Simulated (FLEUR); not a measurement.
## EuO: largest sphere moment, antiferro q=(0,0,1/2) +- against volume factor, fitted and tested on a withheld row

System: EuO, 1 Eu and 1 O in the cell, space group Fm-3m. From the study “How the volume moves the moments of EuO”.

Method: LDA (VWN) with U = 6 eV on Eu f; all-electron FLAPW, Dirac cores, scalar-relativistic bands (FLEUR MaX-R8.1). Settings shared by all rows: kmax 3.66 1/bohr, hist occupations, smearing width 0.05 eV. The opposed order is one of several, taken for its small cell; another can lie lower, so the scan does not name the ground state. Atoms were not relaxed at any point.

Computed values, one withheld:

```tsv
volume factor	largest sphere moment, antiferro q=(0,0,1/2) +- (μB)
0.88	?
0.91	6.89908
0.94	6.90842
0.97	6.91610
1	6.92258
1.03	6.92817
1.06	6.93301
1.09	6.93726
1.12	6.94098
```

Q: What largest sphere moment, antiferro q=(0,0,1/2) +- should the row at volume factor = 0.88 hold? Fit a suitable law to the other rows.

**Law.** No simple law fixes this dependence; over a few percent of strain it is smooth while the state stays the same, so an empirical parabola in s = factor − 1 is fitted. In symbols, y = c0 + c1 s + c2 s², with largest sphere moment, antiferro q=(0,0,1/2) +- in μB.

**Fit.** Least squares on 8 rows gives c0 = 6.92249, c1 = 0.210837 and c2 = -0.495899.

```tsv
volume factor	s	computed	fit	computed − fit
0.91	-0.09	6.89908	6.899498	-0.000418
0.94	-0.06	6.90842	6.908055	0.000365
0.97	-0.03	6.91610	6.915719	0.000381
1	0	6.92258	6.922490	0.000090
1.03	0.03	6.92817	6.928369	-0.000199
1.06	0.06	6.93301	6.933355	-0.000345
1.09	0.09	6.93726	6.937449	-0.000189
1.12	0.12	6.94098	6.940649	0.000331
```

At s = 0 the slope is 0.00211 μB for each percent of the factor.

**Prediction.** At volume factor = 0.88, s = -0.12, so the law predicts 6.890049 μB. The computed value is 6.88693 μB, 0.003119 below the prediction (under 0.1 % of it). The row lies beyond the fitted rows, so this is an extrapolation. The miss is 10 times the rms residual of the fit, 0.000309.

So the prediction fails: the law follows the fitted rows but not this one.

Wall times in the study that this comes from, which may hold more runs than are used here (FLEUR, SCF, LDA+U, LAPW, spin-polarised, EuO), all on 8 MPI ranks of Arm Neoverse V2, shared host:

| atoms | k-mesh | runs | wall time |
| --- | --- | --- | --- |
| 2 | 8×8×8 | 9 | 6 to 7.2 s each |
| 4 | 8×8×4 | 9 | 29 to 40 s each |

[Logs and program files are shortened in this print: banners, set-up blocks, solver, clock and traceback lines can be left out without a mark of their own.]

[Logs are printed without paths, hosts, clocks, repeated set-up lines and the standing remarks that a program may print on its own settings, such as how far it seeks lower states.]

[Hosts, paths, dates, database ids (printed as entryN), source tags and the programs' standing remarks are cut or masked in the printed files.]

[Where a cell is said to come from a database of computed structures, the database is the Materials Project.]
